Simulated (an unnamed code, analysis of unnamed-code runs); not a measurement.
**PbV (split vacancy) (−1) in a 216-atom cell of C (Fd-3m)**

Wanted: the geometry of PbV (split vacancy) at charge −1 in C (Fd-3m), and the states that it brings. We take a cell of 216 host atoms with 2 C taken out and 1 Pb put in.

Method: plane-wave PAW DFT, r2SCAN; relaxation and single points of a defect supercell at fixed charge in a uniform background, in the unnamed code.

In doubt: warnings of the run leave room for a lower electronic state (step 2), so energies may not be the lowest and differences between runs may mislead.

## (1) The starting structure

The cell holds 215 atoms: 214 C and 1 Pb. Its edges and angles: a = 10.681 Å, b = 10.681 Å, c = 10.681 Å, α = 90.0°, β = 90.0°, γ = 90.0°. It derives from C (space group Fd-3m). Nearest the centre at fractional (0.375, 0.375, 0.375): Pb215 at 0.00 Å, C105 at 1.94 Å, C107 at 1.94 Å, C106 at 1.94 Å, C78 at 1.94 Å, C31 at 1.94 Å, C16 at 1.94 Å, C35 at 2.63 Å. The cell carries charge −1.

Known beforehand: the electronic dielectric constant, 5.88, and the static one, 5.88, computed on the host (DFPT, PBEsol, on the r2SCAN cell), and a cell off the functional's own equilibrium shifts the ionic part.

The cell's shortest repeat is 10.7 Å.

The run is spin-polarised, with the moment locked to 1 μB.

## (2) Relaxation, r2SCAN

Random displacements of about 0.05 Å break the site symmetry at the start, so that the relaxation can reach a distorted minimum if there is one. Forces are taken at the zone centre alone. The cell holds 1 electron more than the neutral one, with a uniform background that keeps it neutral on the whole. The electron count is odd, so at least one spin is unpaired; this run locks the moment at 1 μB.

File qm1_M1.relax_smeared/input.yaml:

```yaml
crystal:
  lattice:
    - [10.68077697, 0.0, 0.0]
    - [0.0, 10.68077697, 0.0]
    - [0.0, 0.0, 10.68077697]
  atoms:
    - { symbol: C, position: [0.0, 0.0, 0.0] }
    - { symbol: C, position: [0.0, 0.16666667, 0.16666667] }
[... 3 atom lines left out ...]
    - { symbol: C, position: [0.08333333, 0.25, 0.25] }
    - { symbol: C, position: [0.25, 0.08333333, 0.25] }
    - { symbol: C, position: [0.25, 0.25, 0.08333333] }
[... 3 atom lines left out ...]
    - { symbol: C, position: [0.16666667, 0.16666667, 0.33333333] }
[... 1 atom line left out ...]
    - { symbol: C, position: [0.08333333, 0.25, 0.58333333] }
[... 1 atom line left out ...]
    - { symbol: C, position: [0.25, 0.25, 0.41666667] }
[... 10 atom lines left out ...]
    - { symbol: C, position: [0.16666667, 0.33333333, 0.16666667] }
[... 3 atom lines left out ...]
    - { symbol: C, position: [0.25, 0.41666667, 0.25] }
[... 1 atom line left out ...]
    - { symbol: C, position: [0.0, 0.33333333, 0.33333333] }
[... 1 atom line left out ...]
    - { symbol: C, position: [0.16666667, 0.33333333, 0.5] }
    - { symbol: C, position: [0.16666667, 0.5, 0.33333333] }
    - { symbol: C, position: [0.08333333, 0.41666667, 0.41666667] }
[... 1 atom line left out ...]
    - { symbol: C, position: [0.25, 0.41666667, 0.58333333] }
    - { symbol: C, position: [0.25, 0.58333333, 0.41666667] }
[... 3 atom lines left out ...]
    - { symbol: C, position: [0.16666667, 0.5, 0.66666667] }
[... 14 atom lines left out ...]
    - { symbol: C, position: [0.16666667, 0.66666667, 0.5] }
[... 14 atom lines left out ...]
    - { symbol: C, position: [0.33333333, 0.16666667, 0.16666667] }
[... 3 atom lines left out ...]
    - { symbol: C, position: [0.41666667, 0.25, 0.25] }
[... 1 atom line left out ...]
    - { symbol: C, position: [0.58333333, 0.25, 0.08333333] }
[... 1 atom line left out ...]
    - { symbol: C, position: [0.33333333, 0.16666667, 0.5] }
[... 1 atom line left out ...]
    - { symbol: C, position: [0.5, 0.16666667, 0.33333333] }
    - { symbol: C, position: [0.41666667, 0.08333333, 0.41666667] }
    - { symbol: C, position: [0.41666667, 0.25, 0.58333333] }
[... 1 atom line left out ...]
    - { symbol: C, position: [0.58333333, 0.25, 0.41666667] }
[... 8 atom lines left out ...]
    - { symbol: C, position: [0.33333333, 0.33333333, 0.0] }
    - { symbol: C, position: [0.33333333, 0.5, 0.16666667] }
    - { symbol: C, position: [0.5, 0.33333333, 0.16666667] }
[... 1 atom line left out ...]
    - { symbol: C, position: [0.41666667, 0.41666667, 0.08333333] }
    - { symbol: C, position: [0.41666667, 0.58333333, 0.25] }
    - { symbol: C, position: [0.58333333, 0.41666667, 0.25] }
[... 1 atom line left out ...]
    - { symbol: C, position: [0.33333333, 0.5, 0.5] }
    - { symbol: C, position: [0.5, 0.33333333, 0.5] }
    - { symbol: C, position: [0.5, 0.5, 0.33333333] }
    - { symbol: C, position: [0.41666667, 0.58333333, 0.58333333] }
    - { symbol: C, position: [0.58333333, 0.41666667, 0.58333333] }
    - { symbol: C, position: [0.58333333, 0.58333333, 0.41666667] }
    - { symbol: C, position: [0.33333333, 0.33333333, 0.66666667] }
[... 2 atom lines left out ...]
    - { symbol: C, position: [0.5, 0.5, 0.66666667] }
    - { symbol: C, position: [0.41666667, 0.41666667, 0.75] }
[... 5 atom lines left out ...]
    - { symbol: C, position: [0.5, 0.66666667, 0.16666667] }
[... 5 atom lines left out ...]
    - { symbol: C, position: [0.33333333, 0.66666667, 0.33333333] }
[... 1 atom line left out ...]
    - { symbol: C, position: [0.5, 0.66666667, 0.5] }
[... 45 atom lines left out ...]
    - { symbol: C, position: [0.66666667, 0.33333333, 0.33333333] }
    - { symbol: C, position: [0.66666667, 0.5, 0.5] }
[... 38 atom lines left out ...]
    - { symbol: Pb, position: [0.375, 0.375, 0.375] }
  host:
    repeats: [3, 3, 3]
    atoms:
      - { symbol: C, position: [0.0, 0.0, 0.0] }
      - { symbol: C, position: [0.0, 0.5, 0.5] }
      # ... 6 more atoms of the perfect host
total_charge: -1
basis:
  ecutwfc: 500
  xc_grid: 2
hamiltonian:
  xc: r2scan
kpoints:
  mp_grid: { grid: [1, 1, 1] }
magnetization:
  spin_polarized: true
  initial_magnetization: 1
  spin_locking: { lock_magnetization: hard }
scf:
  occupations: { method: fermi_dirac, width: 0.01 }
  max_iter: 60
output:
  forces: true
  charged_corrections:
    epsilon: 5.88
    static_epsilon: 5.88
    defect_position: [0.375, 0.375, 0.375]
relax:
  f_tol: 0.01
  max_steps: 80
  random_displacement: { amplitude: 0.05, seed: 7099 }
checkpoint:
  write: "../qm1_M1.relax_smeared.run"
  compress: false
  write_wavefunctions: true
  write_every: 100000
```

Started as:

```bash
$ dft run input.yaml --threads 12 --pin off --max-ram 56524MiB --backend cuda --events-out ev --progress --plain --runs-dir out
```

Numbers of over 12 decimals in the logs are rounded to 6 here.

What it wrote:

```text
[... repeated set-up lines and file paths are left out, and long positions are rounded to six places ...]
Warning: This run holds its total moment fixed (magnetization.spin_locking.lock_magnetization: hard) and mixes its density by anderson or broyden (scf.mixing.algorithm, typed or taken by auto). [...]
Engine: dft, aarch64-unknown-linux-gnu
Pseudopotentials: kind: paw
Pseudopotential: C, paw, valence charge 4, recommended cutoff 500 eV (meta_gga), C.paw
Pseudopotential: Pb, paw, valence charge 14, recommended cutoff 500 eV (meta_gga), Pb.paw
Functional definition: r2SCAN
  parameter k0 = 0.174
  parameter k1 = 0.065
  parameter a1 = 4.9479
  exchange = r2scan_x(k0 = k0, k1 = k1, a1 = a1)
  correlation = r2scan_c
[...]
Crystal: 215 atoms, lattice volume = 1218.452 Å³
Basis set: ecut = 500 eV, 31103 PW (Γ), exchange–correlation on 160×160×160 points (8 copies of the dense FFT grid, shifted against one another)
Bands: 651, of which v1, the nominal top of the filled ones, is band 436 counted from 1 (435 counted from 0)
Symmetry: 1 space group operations
k-points: 1
Non-local potential: C, projectors of the file, l = 0: 2, l = 1: 2, l = 2: 1
Non-local potential: Pb, projectors of the file, l = 0: 2, l = 1: 2, l = 2: 2, l = 3: 2
PAW form: soft (Blöchl's): semilocal exchange-correlation on the pseudo side does not see the compensation charge
PAW frozen core: C, regenerated for the run's functional (the file was generated under x = pbe(κ = 0.804, μ = 0.219515), c = pbe(β = 0.066725))
PAW frozen core: Pb, regenerated for the run's functional (the file was generated under x = pbe(κ = 0.804, μ = 0.219515), c = pbe(β = 0.066725))
PAW one-centre angular grid: C, 302 points (default); XC on 239 of its mesh's 2573 points in the sphere
PAW one-centre angular grid: Pb, 590 points (default); XC on 160 Gauss nodes
Initial density: superposition of atomic densities (chi_scale 0.1, normalization cell)
Starting moments: Σ|m| = 1 μB on 215 of 215 sites
Initial wavefunctions: pseudopotential atomic-orbital guess
[...]
Functional: x = r2scan, c = r2scan; τ floored in thin density (d = 2e-4 eV/Å³)
SCF iter   1: F=—  HF=-65724.035334 eV  |F-HF|=—  |Δ(HF+E_count)|=         —  Δρ=7.01e-2 (↑7.01e-2 ↓6.95e-2)  dr2=1.68e2  dr2_τ=1.32e1  dr2_m=1.29e-1  M=1.000 μB ∫|m|=1.006 μB  β_m=1.20  ethr=3.10e-3  ⟨swp⟩=11.0  Hψ=8806  notcnv=0  defer=70
preconditioner: auto → Resta (q_TF=auto, 2.580 Å⁻¹)  ε∞=4.0  [insulator: Δε(μ)=0.076 eV  Ē_g=18.114 eV  σ=0.010 eV  W_gap=0.96  n_scr=364 (ndim 8)  ℏωp=31.4 eV  f_vac=0.000  D(μ)=4.29/eV (n_scr^D=6)  ε∞_Penn≈4.0]
spin=Collinear: Resta preconditioning applied to the charge; magnetization (m = ρ↑ − ρ↓) channel mixes plain (no charge-response kernel on spin).
SCF iter   2: F=—  HF=-65715.273495 eV  |F-HF|=—  |Δ(HF+E_count)|=    8.76e0  Δρ=5.12e-2 (↑5.12e-2 ↓5.11e-2)  dr2=9.05e1  dr2_τ=4.57e-1  dr2_m=5.28e-3  M=1.000 μB ∫|m|=1.232 μB  β_m=1.20  ethr=3.10e-3  ⟨swp⟩=4.0  Hψ=2863  notcnv=0  defer=418  κ⁻¹=1.0e0(r=1)
[...]
SCF iter  18: F=—  HF=-65705.021132 eV  |F-HF|=—  |Δ(HF+E_count)|=   1.09e-2  Δρ=3.32e-3 (↑1.01e-3 ↓3.32e-3)  dr2=3.03e-1  dr2_τ=4.34e-3  dr2_m=2.93e-2  M=1.000 μB ∫|m|=1.351 μB  β_m=1.20  ethr=1.54e-6  ⟨swp⟩=6.0  Hψ=3256  notcnv=0  defer=418
Mixer restart at iter 18: flushing history
[...]
Mixer restart at iter 31: flushing history
iteration 31: the SCF's residuals had fallen too slowly under its mixing. It goes on by minimising its free energy, and can end on another state than longer mixing would; [...]
[...]
SCF 1 converged in 35 iterations: F = -65705.037884 eV  dr2 = 7.95e-8
[...]
SCF 2 converged in 12 iterations: F = -65719.788969 eV  dr2 = 3.70e-6
[...]
SCF 3 converged in 11 iterations: F = -65722.865089 eV  dr2 = 3.79e-6
[...]
SCF 4 converged in 9 iterations: F = -65722.878081 eV  dr2 = 6.12e-7
[...]
SCF 5 converged in 9 iterations: F = -65722.878779 eV  dr2 = 2.92e-8
[...]
SCF 6 converged in 9 iterations: F = -65722.878849 eV  dr2 = 5.06e-9
[...]
SCF 7 converged in 12 iterations: F = -65722.878910 eV  dr2 = 3.64e-10
[...]
SCF 8 converged in 2 iterations: F = -65722.878910 eV  dr2 = 4.53e-10
[...]
- { symbol: C, position: [0.916810, 0.249552, 0.416720] }
    - { symbol: C, position: [0.667030, -0.001518, 0.666670] }
    - { symbol: C, position: [0.667420, 0.165759, 0.833265] }
    - { symbol: C, position: [0.833652, -0.000501, 0.833266] }
    - { symbol: C, position: [0.833726, 0.165772, 0.667053] }
    - { symbol: C, position: [0.750287, 0.082413, 0.749900] }
    - { symbol: C, position: [0.751279, 0.249435, 0.915794] }
    - { symbol: C, position: [0.917234, 0.083041, 0.916803] }
    - { symbol: C, position: [0.916311, 0.249456, 0.750831] }
    - { symbol: C, position: [0.668843, 0.332691, -0.002289] }
    - { symbol: C, position: [0.669934, 0.499771, 0.163111] }
    - { symbol: C, position: [0.834209, 0.333093, 0.166023] }
    - { symbol: C, position: [0.833864, 0.499920, -0.001358] }
    - { symbol: C, position: [0.751959, 0.416495, 0.081073] }
    - { symbol: C, position: [0.750869, 0.583391, 0.248723] }
    - { symbol: C, position: [0.916743, 0.416737, 0.249539] }
    - { symbol: C, position: [0.916449, 0.583604, 0.082421] }
    - { symbol: C, position: [0.668094, 0.332376, 0.332997] }
    - { symbol: C, position: [0.665525, 0.498147, 0.498450] }
    - { symbol: C, position: [0.833433, 0.332639, 0.499935] }
    - { symbol: C, position: [0.833364, 0.499825, 0.332756] }
    - { symbol: C, position: [0.750126, 0.415899, 0.416007] }
    - { symbol: C, position: [0.748866, 0.582220, 0.582297] }
    - { symbol: C, position: [0.915969, 0.416282, 0.583447] }
    - { symbol: C, position: [0.915870, 0.583510, 0.416256] }
    - { symbol: C, position: [0.667938, 0.332427, 0.667477] }
    - { symbol: C, position: [0.666438, 0.499410, 0.832240] }
    - { symbol: C, position: [0.833694, 0.332844, 0.833252] }
    - { symbol: C, position: [0.832598, 0.499449, 0.666196] }
    - { symbol: C, position: [0.750388, 0.415747, 0.750026] }
    - { symbol: C, position: [0.749882, 0.583017, 0.915553] }
    - { symbol: C, position: [0.916482, 0.416533, 0.916222] }
    - { symbol: C, position: [0.915841, 0.583086, 0.749662] }
    - { symbol: C, position: [0.666913, 0.666513, -0.001379] }
    - { symbol: C, position: [0.667407, 0.833164, 0.165791] }
    - { symbol: C, position: [0.833556, 0.667009, 0.165790] }
    - { symbol: C, position: [0.833602, 0.833206, -0.000479] }
    - { symbol: C, position: [0.750174, 0.749777, 0.082469] }
    - { symbol: C, position: [0.751277, 0.915665, 0.249503] }
    - { symbol: C, position: [0.916051, 0.750886, 0.249502] }
[...]
- { symbol: C, position: [0.750248, 0.749848, 0.415921] }
    - { symbol: C, position: [0.750034, 0.915446, 0.583146] }
    - { symbol: C, position: [0.915849, 0.749625, 0.583143] }
    - { symbol: C, position: [0.916586, 0.916178, 0.416658] }
    - { symbol: C, position: [0.665904, 0.665500, 0.665604] }
    - { symbol: C, position: [0.666737, 0.832540, 0.832674] }
    - { symbol: C, position: [0.832942, 0.666334, 0.832671] }
    - { symbol: C, position: [0.832995, 0.832589, 0.666427] }
    - { symbol: C, position: [0.749580, 0.749178, 0.749285] }
    - { symbol: C, position: [0.750281, 0.916124, 0.916209] }
    - { symbol: C, position: [0.916523, 0.749879, 0.916207] }
    - { symbol: C, position: [0.916574, 0.916170, 0.749949] }
    - { symbol: Pb, position: [0.375089, 0.374695, 0.374753] }
```

Wall time 21 s (1 × NVIDIA GB200 with 12 threads of Arm Neoverse V2, shared host); peak memory 2.8 GiB.

Step by step:

```tsv
step	energy less that of the first step (eV)	largest force component (eV/Å)
1	0.0000	9.5212
2	-14.7511	1.9638
3	-17.8272	0.2943
4	-17.8402	0.0434
5	-17.8409	0.0187
6	-17.8410	0.0117
7	-17.8410	0.0088
```

The atoms that moved most (Å, from the sites as typed, ahead of the random displacement, the mean shift of all atoms taken out):

```tsv
atom	dx	dy	dz	length
C107	0.107	0.108	-0.157	0.219
C16	-0.107	-0.108	0.157	0.219
C78	0.157	-0.114	-0.100	0.218
C31	-0.113	0.157	-0.100	0.218
C105	-0.157	0.114	0.100	0.218
C106	0.113	-0.157	0.100	0.218
C36	-0.054	0.059	-0.024	0.083
C88	0.054	-0.059	0.024	0.083
```

The largest force component ends at 0.0088 eV/Å, within the tolerance of 0.01 eV/Å. The energy fell by 17.84 eV, counted from the randomly displaced start.

Neighbours of the ideal centre at the end:

```tsv
atom	distance (Å)
Pb215	0.004
C105	2.122
C106	2.126
C31	2.127
C107	2.127
C16	2.128
C78	2.131
C35	2.700
C39	2.701
C102	2.701
C103	2.703
C82	2.703
C86	2.704
C98	2.705
C99	2.707
C40	2.709
```

Neighbours of the added atoms: Pb215: C106 2.13, C105 2.13, C31 2.13 Å.

## (3) Single point

This run also reports how far each state near the gap is spread, and the spin density at the nuclei.

File qm1_M1.point/input.yaml:

```yaml
crystal:
  checkpoint: "../qm1_M1.relax_smeared.run"
  host: checkpoint
total_charge: -1
basis:
  ecutwfc: 500
  xc_grid: 2
hamiltonian:
  xc: r2scan
kpoints:
  mp_grid: { grid: [1, 1, 1] }
magnetization:
  spin_polarized: true
  initial_magnetization: 1
  spin_locking: { lock_magnetization: hard }
scf:
  occupations: { method: fermi_dirac, width: 0.01 }
  max_iter: 60
output:
  forces: true
  eigenvalues: true
  charged_corrections:
    epsilon: 5.88
    static_epsilon: 5.88
    defect_position: [0.375, 0.375, 0.375]
  eigenstates: { localisation: true }
  populations: true
  efg: {}
  band_densities: [{ bands: [v1, v1] }, { bands: [c1, c1] }]
  write_density: true
  write_potential: true
  volumetric_format: npy
checkpoint:
  read: "../qm1_M1.relax_smeared.run"
  write: "../qm1_M1.point.run"
  compress: false
  write_wavefunctions: false
  write_every: 100000
```

What it wrote:

```text
[...]
crystal.checkpoint: the structure is that of <dir>, a `relax` run, at its step 7: its result, under r2scan at a charge of -1 e; 215 atoms read, 0 with a starting moment; crystal.structure_sha256 for t [...]
Pb: output.efg is read without spin–orbit coupling, which moves field gradients at and beside such atoms by some per cent and up to a factor of two; PAW files take it under magnetization.noncollinear  [...]
[...]
Crystal: 215 atoms, lattice volume = 1218.452 Å³
Basis set: ecut = 500 eV, 31103 PW (Γ), exchange–correlation on 160×160×160 points (8 copies of the dense FFT grid, shifted against one another)
[...]
k-points: 1
[...]
SCF iter   1: F=—  HF=-65722.878910 eV  |F-HF|=—  |Δ(HF+E_count)|=         —  Δρ=1.21e-7 (↑6.84e-8 ↓1.21e-7)  dr2=4.34e-10  dr2_τ=5.12e-12  dr2_m=3.23e-11  M=1.000 μB ∫|m|=1.287 μB  β_m=1.20  ethr=1.0 [...]
[...]
SCF 1 converged in 2 iterations: F = -65722.878910 eV  dr2 = 4.35e-10
[...]
SCF converged after 2 iterations
[...]
spilling = 0.003942 (of n_electrons = 871.000000)
--- Band densities, each state counted as filled ---
[...]
```

Wall time 18 s (1 × NVIDIA GB200 with 12 threads); peak memory 2.3 GiB.

States next to the filling edge at the first k-point, on the run's own zero (eigenstates.tsv). The participation number counts the atoms that a state is spread over, of 215; bands count from 0.

```tsv
spin	band	energy (eV)	occupation	participation	largest share on	share
down	429	13.334	1.00	201.3	C106	0.01
down	430	13.335	1.00	18.6	C31	0.11
down	431	13.348	1.00	200.3	C107	0.01
down	432	13.398	1.00	18.5	C16	0.13
down	433	13.474	1.00	209.9	C85	0.01
down	434	15.839	0.99	11.4	C31	0.15
down	435	15.947	0.01	11.7	C16	0.19
down	436	17.918	0.00	189.3	C194	0.01
down	437	17.923	0.00	191.5	C202	0.01
down	438	17.928	0.00	180.2	C165	0.01
down	439	17.929	0.00	185.8	C9	0.01
up	430	13.230	1.00	19.4	C31	0.11
up	431	13.308	1.00	190.3	C16	0.01
up	432	13.322	1.00	199.8	C31	0.01
up	433	13.469	1.00	209.7	C85	0.01
up	434	15.207	1.00	11.6	C16	0.19
up	435	15.656	1.00	11.6	C31	0.14
up	436	17.914	0.00	189.5	C194	0.01
up	437	17.921	0.00	191.7	C202	0.01
up	438	17.925	0.00	180.5	C213	0.01
up	439	17.926	0.00	186.1	C9	0.01
up	440	17.932	0.00	187.6	C214	0.01
```

Under r2SCAN at the zone centre alone, the highest filled state is spin down, spread over 11 of 215 atoms, and the lowest empty one, 0.11 eV above it, is spin down, spread over 12 of 215 atoms.

The largest moments in the atoms' spheres: C16 0.15, C107 0.15, Pb215 0.04, C78 0.03, C105 0.03, C106 0.03 μB.

Contact couplings A = (2/3) μ0 ge μB gN μN ρs / (2S h), for each element's most abundant magnetic isotope:

```tsv
atom	isotope	distance from the centre (Å)	contact spin density (e/Å³)	A (MHz)
Pb215	207Pb	0.00	-11.3	-1585.2
C16	13C	2.13	0.628	104.6
C107	13C	2.13	0.628	104.6
C199	13C	4.44	0.121	20.1
C13	13C	4.44	0.121	20.1
C78	13C	2.13	0.112	18.6
C105	13C	2.12	0.112	18.6
C106	13C	2.13	0.0786	13.1
C31	13C	2.13	0.0786	13.1
C110	13C	3.17	-0.0733	-12.2
```

From the caveats of place-levels on the r2SCAN run of this state at the zone centre alone, each cut to its opening words:

- charge −1 (1 μB): it parts from the run at its places by a charge that spreads by about 1.9 Å along one vector (1.8 Å or more is wide), by its potential at epsilon 5.88, taken [...]
- charge −1 (1 μB): its only k-point is the zone centre, where a defect's energies can be off by tenths of an eV or more
- charge −1 (1 μB): flagged: stability check not made

## (4) Summary of results

```json
{
  "charge": "−1",
  "total moment": "1.00 μB, locked in the input",
  "energy gained in the first finished relaxation of this state as set up": "17.84 eV, from the start as set up",
  "largest displacement from the places given at the start": "0.22 Å",
  "atoms nearest to the centre": "Pb 0.00, C 2.12, C 2.13, C 2.13, C 2.13, C 2.13, C 2.13 Å",
  "highest filled state at the first k-point": "spin down, spread over 11 of 215 atoms",
  "lowest empty state at the first k-point": "0.11 eV above it, spin down, spread over 12 of 215 atoms",
  "largest contact hyperfine coupling": "-1585 MHz (207Pb, Pb215)"
}
```

What this shows: At charge −1 the cell relaxes by 17.84 eV from its start (a figure that depends in part on that start) in its first finished relaxation; after the last one (r2SCAN) atoms stand up to 0.22 Å from the places given at the start; at the first k-point the highest filled state is spread over 11 of 215 atoms and the lowest empty one lies 0.11 eV above it. place-levels (r2SCAN) holds charge −1 at 1 μB. The energy fell by 17.841 eV from the randomly displaced start; against the sites as typed, C107 ends farthest off, by 0.22 Å, once the mean shift is taken out. Against a neutral run at the same places, place-levels reads the difference in charge as wide (1.87 Å where it is widest against the cell, wide from 1.85 Å); the carrier so read can be that of either run. Keep in mind: r2SCAN makes the gap too small and tends to spread out bound carriers; spin–orbit coupling, which can matter with heavy atoms, is left out.

[Logs are printed without paths, hosts, clocks, repeated set-up lines and the standing remarks that a program may print on its own settings, such as how far it seeks lower states.]

[Hosts, paths, dates, database ids (printed as entryN), source tags and the programs' standing remarks are cut or masked in the printed files.]

[A defect's name tells the site on which it was built; relaxed atoms can leave that site.]

[For some hosts the program warned that the k-mesh of the response run may be too coarse for force constants and the static dielectric constant; such warnings are not shown here.]
